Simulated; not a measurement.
## GaP (F-43m): P_Ga, q = +1

Aim: the structure, spin and electronic states of P_Ga in GaP (F-43m) with charge +1. The model is a cell of 54 host atoms with 1 Ga taken out and 1 P put in.

Method: plane-wave PAW DFT, r2SCAN and HSE06; relaxation and single points of a defect supercell at fixed charge in a uniform background.

**1. Starting point**

The cell holds 54 atoms: 26 Ga and 28 P. Its edges and angles: a = 11.565 Å, b = 11.565 Å, c = 11.565 Å, α = 60.0°, β = 60.0°, γ = 60.0°. It derives from GaP (space group F-43m). Nearest the centre at fractional (0.667, 0.333, 0.667): P47 at 0.00 Å, P24 at 2.36 Å, P40 at 2.36 Å, P28 at 2.36 Å, P22 at 2.36 Å, Ga41 at 3.85 Å, Ga11 at 3.85 Å, Ga5 at 3.85 Å. The cell carries charge +1.

Coordinates:

```xyz
54
Lattice="0.0000 8.1774 8.1774 8.1774 0.0000 8.1774 8.1774 8.1774 0.0000" Properties=species:S:1:pos:R:3 pbc="T T T"
Ga    0.0000    0.0000    0.0000
P     4.0887    4.0887    4.0887
Ga    2.7258    2.7258    0.0000
P     6.8145    6.8145    4.0887
Ga    5.4517    5.4517    0.0000
P     9.5404    9.5404    4.0887
Ga    2.7258    0.0000    2.7258
P     6.8145    4.0887    6.8145
Ga    5.4516    2.7258    2.7258
P     9.5403    6.8145    6.8145
Ga    8.1774    5.4517    2.7258
P    12.2662    9.5404    6.8145
Ga    5.4517    0.0000    5.4517
P     9.5404    4.0887    9.5404
Ga    8.1774    2.7258    5.4517
P    12.2662    6.8145    9.5404
Ga   10.9033    5.4517    5.4517
P    14.9920    9.5404    9.5404
Ga    0.0000    2.7258    2.7258
P     4.0887    6.8145    6.8145
Ga    2.7258    5.4516    2.7258
P     6.8145    9.5403    6.8145
Ga    5.4517    8.1774    2.7258
P     9.5404   12.2662    6.8145
Ga    2.7258    2.7258    5.4516
P     6.8145    6.8145    9.5403
Ga    5.4516    5.4516    5.4516
P     9.5403    9.5403    9.5403
Ga    8.1774    8.1774    5.4516
P    12.2662   12.2662    9.5403
Ga    5.4517    2.7258    8.1774
P     9.5404    6.8145   12.2662
Ga    8.1774    5.4516    8.1774
P    12.2662    9.5403   12.2662
Ga   10.9033    8.1774    8.1774
P    14.9920   12.2662   12.2662
Ga    0.0000    5.4517    5.4517
P     4.0887    9.5404    9.5404
Ga    2.7258    8.1774    5.4517
P     6.8145   12.2662    9.5404
Ga    5.4517   10.9033    5.4517
P     9.5404   14.9920    9.5404
Ga    2.7258    5.4517    8.1774
P     6.8145    9.5404   12.2662
Ga    5.4516    8.1774    8.1774
P     9.5403   12.2662   12.2662
P     8.1774   10.9033    8.1774
P    12.2662   14.9920   12.2662
Ga    5.4517    5.4517   10.9033
P     9.5404    9.5404   14.9920
Ga    8.1774    8.1774   10.9033
P    12.2662   12.2662   14.9920
Ga   10.9033   10.9033   10.9033
P    14.9920   14.9920   14.9920
```

The host's dielectric constants go in as inputs: 10.68 for the electrons alone, 12.72 with the ions, computed on the host (DFPT, PBEsol).

The cell's shortest repeat is 11.6 Å.

The run is spin-polarised, with the moment locked to 1 μB.

**2. Relaxing the atoms, r2SCAN**

Random displacements of about 0.05 Å break the site symmetry at the start, so that the relaxation can reach a distorted minimum if there is one. Forces are taken on a 2×2×2 shifted mesh. The cell holds 1 electron fewer than the neutral one, with a uniform background that keeps it neutral on the whole. The electron count is odd, so at least one spin is unpaired; this run locks the moment at 1 μB.

Contents of qp1_M1.relax/input.yaml:

```yaml
crystal:
  lattice:
    - [0.0, 2.7258125, 2.7258125]
    - [2.7258125, 0.0, 2.7258125]
    - [2.7258125, 2.7258125, 0.0]
  atoms:
    - { symbol: Ga, position: [0.0, 0.0, 0.0] }
    - { symbol: P, position: [0.75, 0.75, 0.75] }
  supercell: [3, 3, 3]
  defects: [{ substitution: { at: 46, symbol: P } }]
total_charge: 1
basis:
  ecutwfc: 500
  xc_grid: 2
hamiltonian:
  xc: r2scan
  pseudopotentials: { kind: paw, paw: { folder: soft_1 } }
kpoints:
  mp_grid: { grid: [2, 2, 2], shift: [0.5, 0.5, 0.5] }
magnetization:
  spin_polarized: true
  initial_magnetization: 1
  spin_locking: { lock_magnetization: hard }
scf:
  occupations: { method: fixed }
  max_iter: 80
output:
  forces: true
  charged_corrections:
    epsilon: 10.68
    static_epsilon: 12.72
    defect_position: [0.666667, 0.333333, 0.666667]
relax:
  f_tol: 0.02
  max_steps: 60
  random_displacement: { amplitude: 0.05, seed: 1228 }
checkpoint:
  write: "../qp1_M1.relax.run"
  compress: false
  write_wavefunctions: true
  write_every: 100000
```

Run with:

```bash
dft run input.yaml --threads 32 --pin off --max-ram 84787MiB --backend cuda --events-out ev --progress --plain --runs-dir out --max-vram 78GiB
```

Numbers of over 12 decimals in the logs are rounded to 6 here.

The log of the run:

```text
[... repeated set-up lines and file paths are left out, and long positions are rounded to six places ...]
Warning: This run holds its total moment fixed (magnetization.spin_locking.lock_magnetization: hard) and mixes its density by anderson or broyden (scf.mixing.algorithm, typed or taken by auto). [...]
Engine: dft, aarch64-unknown-linux-gnu
Pseudopotentials: kind: paw
Pseudopotential: Ga, paw, valence charge 13, recommended cutoff 500 eV (meta_gga), soft_1/Ga.paw
Pseudopotential: P, paw, valence charge 5, recommended cutoff 500 eV (meta_gga), soft_1/P.paw
Functional definition: r2SCAN
  parameter k0 = 0.174
  parameter k1 = 0.065
  parameter a1 = 4.9479
  exchange = r2scan_x(k0 = k0, k1 = k1, a1 = a1)
  correlation = r2scan_c
[...]
Crystal: 54 atoms, lattice volume = 1093.658 Å³
Basis set: ecut = 500 eV, 27725 PW (Γ), exchange–correlation on 180×180×180 points (8 copies of the dense FFT grid, shifted against one another)
Bands: 293, of which v1, the nominal top of the filled ones, is band 239 counted from 1 (238 counted from 0)
Symmetry: 1 space group operations
k-points: 4 of 8 (time reversal used)
Non-local potential: Ga, projectors of the file, l = 0: 2, l = 1: 2, l = 2: 3, l = 3: 1
Non-local potential: P, projectors of the file, l = 0: 2, l = 1: 2, l = 2: 1
PAW form: soft (Blöchl's): semilocal exchange-correlation on the pseudo side does not see the compensation charge
PAW frozen core: Ga, regenerated for the run's functional (the file was generated under x = pbe(κ = 0.804, μ = 0.219515), c = pbe(β = 0.066725))
PAW frozen core: P, regenerated for the run's functional (the file was generated under x = pbe(κ = 0.804, μ = 0.219515), c = pbe(β = 0.066725))
PAW one-centre angular grid: Ga, 590 points (default); XC on 160 Gauss nodes
PAW one-centre angular grid: P, 302 points (default); XC on 160 Gauss nodes
Initial density: superposition of atomic densities (chi_scale 0.1, normalization cell)
Starting moments: Σ|m| = 1 μB on 54 of 54 sites
Initial wavefunctions: pseudopotential atomic-orbital guess
[...]
Functional: x = r2scan, c = r2scan; τ floored in thin density (d = 2e-4 eV/Å³)
SCF iter   1: F=—  HF=-119837.667788 eV  |Δ(HF+E_count)|=         —  Δρ=2.67e-2 (↑2.52e-2 ↓2.67e-2)  dr2=2.44e1  dr2_τ=1.24e-1  dr2_m=3.82e-2  M=1.000 μB ∫|m|=1.029 μB  Hψ=7138
preconditioner: auto → Resta (q_TF=auto, 2.376 Å⁻¹)  ε∞=3.9  [insulator: Δε(μ)=0.493 eV  Ē_g=14.318 eV  n_scr=258 (ndim 8)  ℏωp=24.5 eV  f_vac=0.000  ε∞_Penn≈3.9]
spin=Collinear: Resta preconditioning applied to the charge; magnetization (m = ρ↑ − ρ↓) channel mixes plain (no charge-response kernel on spin).
SCF iter   2: F=—  HF=-119836.294416 eV  |Δ(HF+E_count)|=    1.37e0  Δρ=1.95e-2 (↑1.95e-2 ↓1.92e-2)  dr2=1.21e1  dr2_τ=1.56e-2  dr2_m=1.08e-3  M=1.000 μB ∫|m|=1.132 μB  Hψ=2612  κ⁻¹=1.0e0(r=1)
[...]
SCF iter  11: F=-119836.148725 eV  HF=-119836.148718 eV  |Δ(HF+E_count)|=   1.61e-5  Δρ=1.33e-5 (↑1.25e-5 ↓1.33e-5)  dr2=2.48e-6  dr2_τ=2.82e-8  dr2_m=2.66e-8  M=1.000 μB ∫|m|=1.136 μB  Hψ=6783
SCF 1 converged in 11 iterations: F = -119836.148725 eV  dr2 = 2.48e-6
  greatest PAW one-centre occupation: 0.993 electrons in one spin orbital (limit 2), on the Ga atom at site 40 (counted from 0), in its partial waves of l = 2
relax step   1: F+E_penalty+E_count = -119836.14872450 eV  Δ(F+E_penalty+E_count) = +0.000e0 eV  max|allowed force component| = 1.029e0 eV/Å  Δτ_max = 0.0000 Å  (11 SCF iters, dr2 threshold 1.00e-5 eV, accepted)
[... the SCF cycles and remarks between the steps are left out from here to the last step ...]
relax step   2: F+E_penalty+E_count = -119836.90769938 eV  Δ(F+E_penalty+E_count) = -7.590e-1 eV  max|allowed force component| = 3.702e-1 eV/Å  Δτ_max = 0.0691 Å  (8 SCF iters, dr2 threshold 6.62e-5 eV, accepted)
relax step   3: F+E_penalty+E_count = -119837.00301955 eV  Δ(F+E_penalty+E_count) = -9.532e-2 eV  max|allowed force component| = 6.569e-2 eV/Å  Δτ_max = 0.0572 Å  (9 SCF iters, dr2 threshold 8.57e-6 eV, accepted)
relax step   4: F+E_penalty+E_count = -119836.99448165 eV  Δ(F+E_penalty+E_count) = +8.538e-3 eV  max|allowed force component| = 1.371e-1 eV/Å  Δτ_max = 0.0739 Å  (12 SCF iters, rejected (line search))
relax step   5: F+E_penalty+E_count = -119837.00499373 eV  Δ(F+E_penalty+E_count) = -1.974e-3 eV  max|allowed force component| = 4.093e-2 eV/Å  Δτ_max = 0.0324 Å  (12 SCF iters, accepted)
[...]
SCF 6 converged in 8 iterations: F = -119837.005767 eV  dr2 = 3.25e-8
relax step   6: F+E_penalty+E_count = -119837.00576699 eV  Δ(F+E_penalty+E_count) = -7.733e-4 eV  max|allowed force component| = 1.167e-2 eV/Å  Δτ_max = 0.0092 Å  (8 SCF iters, accepted)
[...]
SCF iter   2: F=-119837.005767 eV  HF=-119837.005767 eV  |Δ(HF+E_count)|=   1.44e-8  Δρ=6.63e-7 (↑6.63e-7 ↓6.61e-7)  dr2=1.81e-8  dr2_τ=7.44e-11  dr2_m=2.29e-11  M=1.000 μB ∫|m|=1.127 μB  Hψ=4729
SCF 7 converged in 2 iterations: F = -119837.005767 eV  dr2 = 1.81e-8
[...]
NSCF: frozen V_eff on 4 k-points
the band table was solved once a step of the walk had ended and its energy, with any forces and stress, was formed, with the checks that follow a solve (8451 applications of the Hamiltonian). They found nothing against the state; [...]
SCF converged after 2 iterations
Stability not checked: this state was not tested for a lower state beside it, because the mixer in use, unlike msr1, does not test its closes by its own steps (another_mixer; see scf.mixing.algorithm and scf.lower_state_search)
Magnetization: 1.0000 μB (239.0000 up, 238.0000 down)
Absolute magnetization: 1.1311 μB (∫|ρ↑−ρ↓|, with the PAW one-centre terms)
Spin contamination: 0.0046 ħ² per cell (⟨S²⟩ above its minimum at these occupations)
Per-site moments (μB) at R_I (Å): [(6.551359575975158e-5, 0.971667), (0.011167, 0.973118), (7.632845540226979e-5, 0.971420), [... 6 left out ...]
Free energy (F): -119837.005767 eV
Harris-Foulkes:  -119837.005767 eV  (|F-HF|=1.85e-8)
Internal energy: -119837.005767 eV  (E = F + TS)
E sigma→0 (E₀):  -119837.005767 eV
Fermi energy:    7.883195 (↑ 7.922536, ↓ 6.701600) eV
--- Per-component energies (eV) ---
  E_band       = -1771.182129
  E_kinetic    = 4802.724205
  E_local      = -44298.148001  (includes V_loc(G=0)·N_el)
  E_nonlocal   = -1473.520310
  E_hartree    = 26783.042990
  E_xc         = -3393.136802
  E_vxc        = -3315.793563  (∫ρ·V_xc dr)
  E_paw        = -68031.898364  (= ΣΔE_a)
  E_vpaw       = -11211.107117  (= ΣTr[D̂ρ^β])
  E_aug_tail   = 0.000793  (compensation charges beyond the density's cutoff)
  E_vtau       = 158.577465  (kinetic-family band-sum trace: ∫τ·v_τ [+ j·A + Jᵃ·Aᵃ] dr)
  E_ewald      = -34206.546996
  E_core_change = -19.523281  (= ΣΔE_core)
  E_smearing   = -0.000000  (= −TS)
  E_closure    = -0.000000  (closes the sum)
  E_deformation_potential = 13.407290  (in the stress; not in F)
  Σ components = -119837.005767   (vs F -119837.005767, Δ=0.00e0)
--- Forces (eV/Å), atoms counted from 1 ---
  atom   1  Ga     0.00120186    -0.00047594    -0.00035949
  atom   2  P      0.00023363     0.00039667    -0.00001275
  [... 2 atoms left out ...]
  atom   5  Ga    -0.00005331    -0.00306822    -0.00162522
  [... 1 atom left out ...]
  [... 48 more lines of this table ...]
  max |Σ_I F_I| component: 8.31e-4 eV/Å
--- Charged-cell corrections in eV (Makov–Payne, q = +1.000 e, ε = 12.720) ---
  F (periodic)     = -119837.005767  (uncorrected; the corrections below are reported, never added to it)
  E_corr1          = +0.158677  (monopole, q²α_M/2εL)
  F Makov-Payne    = -119836.847090  (F + E_corr1; no measured alignment; for a localised charge, not one spread in a band: unchecked)
  no potential alignment in this run, which stands beside a crystal: run the host's input off dft write-host-input, and read the two finished runs by dft place-levels (neither reads a slab, a wire or a sheet, whose cell leaves a vacuum)
--- Band table (eV; the first three rows and the last of 8) ---
  k-point 0 ↑: bands = ["-8.2858", "-8.2481", "-8.2466", "-8.2466", "-8.2419", "-8.2417", "-8.2393", "-8.2392", "-8.2351", "-8.2350", [... rest cut ...]
  k-point 1 ↑: bands = ["-8.2853", "-8.2505", "-8.2475", "-8.2466", "-8.2430", "-8.2422", "-8.2388", "-8.2384", "-8.2345", "-8.2337", [... rest cut ...]
--- Relaxed structure (6 steps of the walk, 5 accepted, 0 SCFs on fresh bases) ---
  F+E_penalty+E_count = -119837.00576699 eV   max|allowed force component| = 1.167e-2 eV/Å
  atoms:
    - { symbol: Ga, position: [2.544399554638603e-5, -0.000250, 0.000592] }
    - { symbol: P, position: [0.250187, 0.250402, 0.250702] }
    [... 2 atoms left out ...]
    - { symbol: Ga, position: [-0.000206, -0.002911, 0.668401] }
    [... 1 atom left out ...]
  [... 48 more lines of this table ...]
```

The job ended after 16 s (1 × NVIDIA GB200 with 32 threads of Arm Neoverse V2, shared host; peak memory 5.1 GiB; 88 s of CPU time).

The steps of the relaxation:

| step | energy less that of the first step (eV) | largest force component (eV/Å) |
| --- | --- | --- |
| 1 | 0.0000 | 1.0288 |
| 2 | -0.7590 | 0.3702 |
| 3 | -0.8543 | 0.0657 |
| 4 | -0.8458 | 0.1371 |
| 5 | -0.8563 | 0.0409 |
| 6 | -0.8570 | 0.0117 |

Relaxation step 4 was tried and not accepted.

The atoms that moved most (Å, from the sites as typed, ahead of the random displacement, the mean shift of all atoms taken out):

| atom | dx | dy | dz | length |
| --- | --- | --- | --- | --- |
| P22 | 0.040 | 0.039 | 0.039 | 0.068 |
| Ga45 | -0.001 | -0.001 | 0.042 | 0.042 |
| Ga29 | 0.042 | -0.002 | -0.002 | 0.042 |
| Ga41 | -0.001 | 0.042 | -0.002 | 0.042 |
| Ga51 | -0.027 | -0.016 | 0.014 | 0.035 |
| Ga37 | -0.027 | 0.014 | -0.016 | 0.035 |
| Ga9 | -0.016 | -0.027 | 0.014 | 0.034 |
| Ga5 | -0.016 | 0.014 | -0.027 | 0.034 |

The largest force component ends at 0.0117 eV/Å, within the tolerance of 0.02 eV/Å. The energy fell by 0.86 eV, counted from the randomly displaced start.

Neighbours of P47 at the end:

```
atom  distance (Å)
 P22         2.309
 P24         2.350
 P28         2.351
 P40         2.353
Ga43         3.849
Ga53         3.849
Ga11         3.850
Ga45         3.870
Ga41         3.871
Ga29         3.871
Ga51         3.876
Ga35         3.876
 Ga9         3.876
Ga25         3.876
 Ga5         3.876
Ga37         3.876
```

**3. Levels and charges at this geometry**

This run also reports how far each state near the gap is spread, and the spin density at the nuclei.

Contents of qp1_M1.semi/input.yaml:

```yaml
crystal:
  checkpoint: "../qp1_M1.relax.run"
  host: checkpoint
total_charge: 1
basis:
  ecutwfc: 500
  xc_grid: 2
hamiltonian:
  xc: r2scan
  pseudopotentials: { kind: paw, paw: { folder: soft_1 } }
kpoints:
  mp_grid: { grid: [2, 2, 2], shift: [0.5, 0.5, 0.5] }
magnetization:
  spin_polarized: true
  initial_magnetization: 1
  spin_locking: { lock_magnetization: hard }
scf:
  occupations: { method: fixed }
  max_iter: 80
output:
  forces: true
  charged_corrections:
    epsilon: 10.68
    static_epsilon: 12.72
    defect_position: [0.666667, 0.333333, 0.666667]
  eigenvalues: true
  eigenstates: { localisation: true }
  efg: {}
checkpoint:
  read: "../qp1_M1.relax.run"
  write: "../qp1_M1.semi.run"
  compress: false
  write_wavefunctions: false
  write_every: 100000
```

The log of the run:

```text
[...]
crystal.checkpoint: the structure is that of <dir>, a `relax` run, at its step 6: its result, under r2scan at a charge of 1 e; 54 atoms read, 0 with a starting moment; crystal.structure_sha256 for this input is
[...]
device memory: the entry about to start is reckoned to put 24.6 GiB on a device that reports 144.8 GiB free (of which the cap on the GPU budget leaves the run 78.0 GiB)
GPU FFT provider: cuFFT
GPU libraries: cuBLAS 13.8.1, cuFFT 12.4.0, cuSOLVER 12.3.2
GPU matrix products: emulated (plane waves: as basis.precision tells), large ones in fixed point in workspaces of 1.00 GiB
Crystal: 54 atoms, lattice volume = 1093.658 Å³
Basis set: ecut = 500 eV, 27725 PW (Γ), exchange–correlation on 180×180×180 points (8 copies of the dense FFT grid, shifted against one another)
Bands: 293, of which v1, the nominal top of the filled ones, is band 239 counted from 1 (238 counted from 0)
Symmetry: 1 space group operations
[...]
k-points: 4 of 8 (time reversal used)
[...]
Stability of the state it starts from, as read at its close in the collinear treatment: not read, because the mixer in use, unlike msr1, does not test its closes by its own steps (another_mixer); its run was given moments
Starting moments: Σ|m| = 1 μB on 54 of 54 sites; this step starts from the density that it was given
[...]
GPU buffer pool allocated for 729000 grid points (all kernels)
GPU transforms: local potential and band sums: pruned to the plane-wave sphere, on 90×90×90
[...]
SCF iter   1: F=—  HF=-119837.005767 eV  |Δ(HF+E_count)|=         —  Δρ=6.62e-7 (↑6.62e-7 ↓6.61e-7)  dr2=1.81e-8  dr2_τ=7.44e-11  dr2_m=2.34e-11  M=1.000 μB ∫|m|=1.127 μB  Hψ=5764
[...]
SCF iter   2: F=-119837.005767 eV  HF=-119837.005767 eV  |Δ(HF+E_count)|=   8.70e-9  Δρ=5.09e-7 (↑5.05e-7 ↓5.09e-7)  dr2=1.10e-8  dr2_τ=4.42e-11  dr2_m=4.65e-12  M=1.000 μB ∫|m|=1.127 μB  Hψ=4284
SCF 1 converged in 2 iterations: F = -119837.005767 eV  dr2 = 1.10e-8
[...]
this state was not tested for a lower state beside it, because the mixer in use, unlike msr1, does not test its closes by its own steps (another_mixer; see scf.mixing.algorithm and scf.lower_state_search)
SCF converged after 2 iterations
Magnetization: 1.0000 μB (239.0000 up, 238.0000 down)
Absolute magnetization: 1.1311 μB (∫|ρ↑−ρ↓|, with the PAW one-centre terms)
[...]
Per-site moments (μB) at R_I (Å): [(6.55129466574961e-5, 0.971667), (0.011167, 0.973118), (7.633344319185225e-5, 0.971420), [... 6 left out ...]
Free energy (F): -119837.005767 eV
[...]
Internal energy: -119837.005767 eV  (E = F + TS)
E sigma→0 (E₀):  -119837.005767 eV
Fermi energy:    7.883194 (↑ 7.922535, ↓ 6.701600) eV
[...]
--- Forces (eV/Å), atoms counted from 1 ---
  atom   1  Ga     0.00120264    -0.00047610    -0.00035869
  atom   2  P      0.00023344     0.00039638    -0.00001315
  [... 4 atoms left out ...]
  [... 48 more lines of this table ...]
  max |Σ_I F_I| component: 8.28e-4 eV/Å
--- PAW observables at the nuclei: V_zz in 10²¹ V/m², potentials from the cell's mean, atoms counted from 1 ---
  [...]
--- Charged-cell corrections in eV (Makov–Payne, q = +1.000 e, ε = 10.680 of the electrons, 12.720 with the ions) ---
[...]
E_corr1          = +0.188986  (monopole, q²α_M/2εL)
  F Makov-Payne    = n/a  (the rows are of the electrons' constant alone; dft place-levels tells what screens the charge)
[...]
--- Band table (eV; the first three rows and the last of 8) ---
[...]
```

Run time: 6.8 s. Hardware: 1 × NVIDIA GB200 with 32 threads; peak memory 3.3 GiB; 1.8 min of CPU time.

States next to the filling edge at the first k-point, on the run's own zero (eigenstates.tsv). The participation number counts the atoms that a state is spread over, of 54; bands count from 0.

```
spin  band  energy (eV)  occupation  participation  largest share on  share
down   232        5.906        1.00           39.8               P38   0.04
down   233        5.951        1.00           42.3               P48   0.04
down   234        6.130        1.00           43.5               P32   0.03
down   235        6.130        1.00           43.5               P42   0.03
down   236        6.702        1.00           41.1               P50   0.04
down   237        6.702        1.00           41.1                P8   0.04
down   238        7.844        0.00           11.9               P47   0.15
down   239        8.691        0.00           18.1               P47   0.17
down   240        8.694        0.00           18.2               P47   0.17
down   241        8.717        0.00           16.8               P47   0.16
down   242        9.036        0.00           50.0              Ga19   0.03
  up   233        5.938        1.00           41.2               P48   0.04
  up   234        6.115        1.00           43.2               P32   0.04
  up   235        6.115        1.00           43.2               P42   0.03
  up   236        6.687        1.00           40.6               P18   0.04
  up   237        6.687        1.00           40.7               P50   0.04
  up   238        7.436        1.00           10.7               P47   0.16
  up   239        8.536        0.00           13.9               P47   0.20
  up   240        8.539        0.00           14.0               P47   0.20
  up   241        8.594        0.00           12.9               P47   0.19
  up   242        9.019        0.00           50.2              Ga19   0.03
  up   243        9.119        0.00           45.8               P24   0.05
```

The largest moments in the atoms' spheres: P47 0.13, P40 0.09, P28 0.09, P24 0.09, P22 0.05, P2 0.01 μB.

(Continued in part 2 of 2.)

[Logs are printed without paths, hosts, clocks, repeated set-up lines and the standing remarks that a program may print on its own settings, such as how far it seeks lower states.]

[Hosts, paths, dates, database ids (printed as entryN), source tags and the programs' standing remarks are cut or masked in the printed files.]

[A defect's name tells the site on which it was built; relaxed atoms can leave that site.]

[For some hosts the program warned that the k-mesh of the response run may be too coarse for force constants and the static dielectric constant; such warnings are not shown here.]
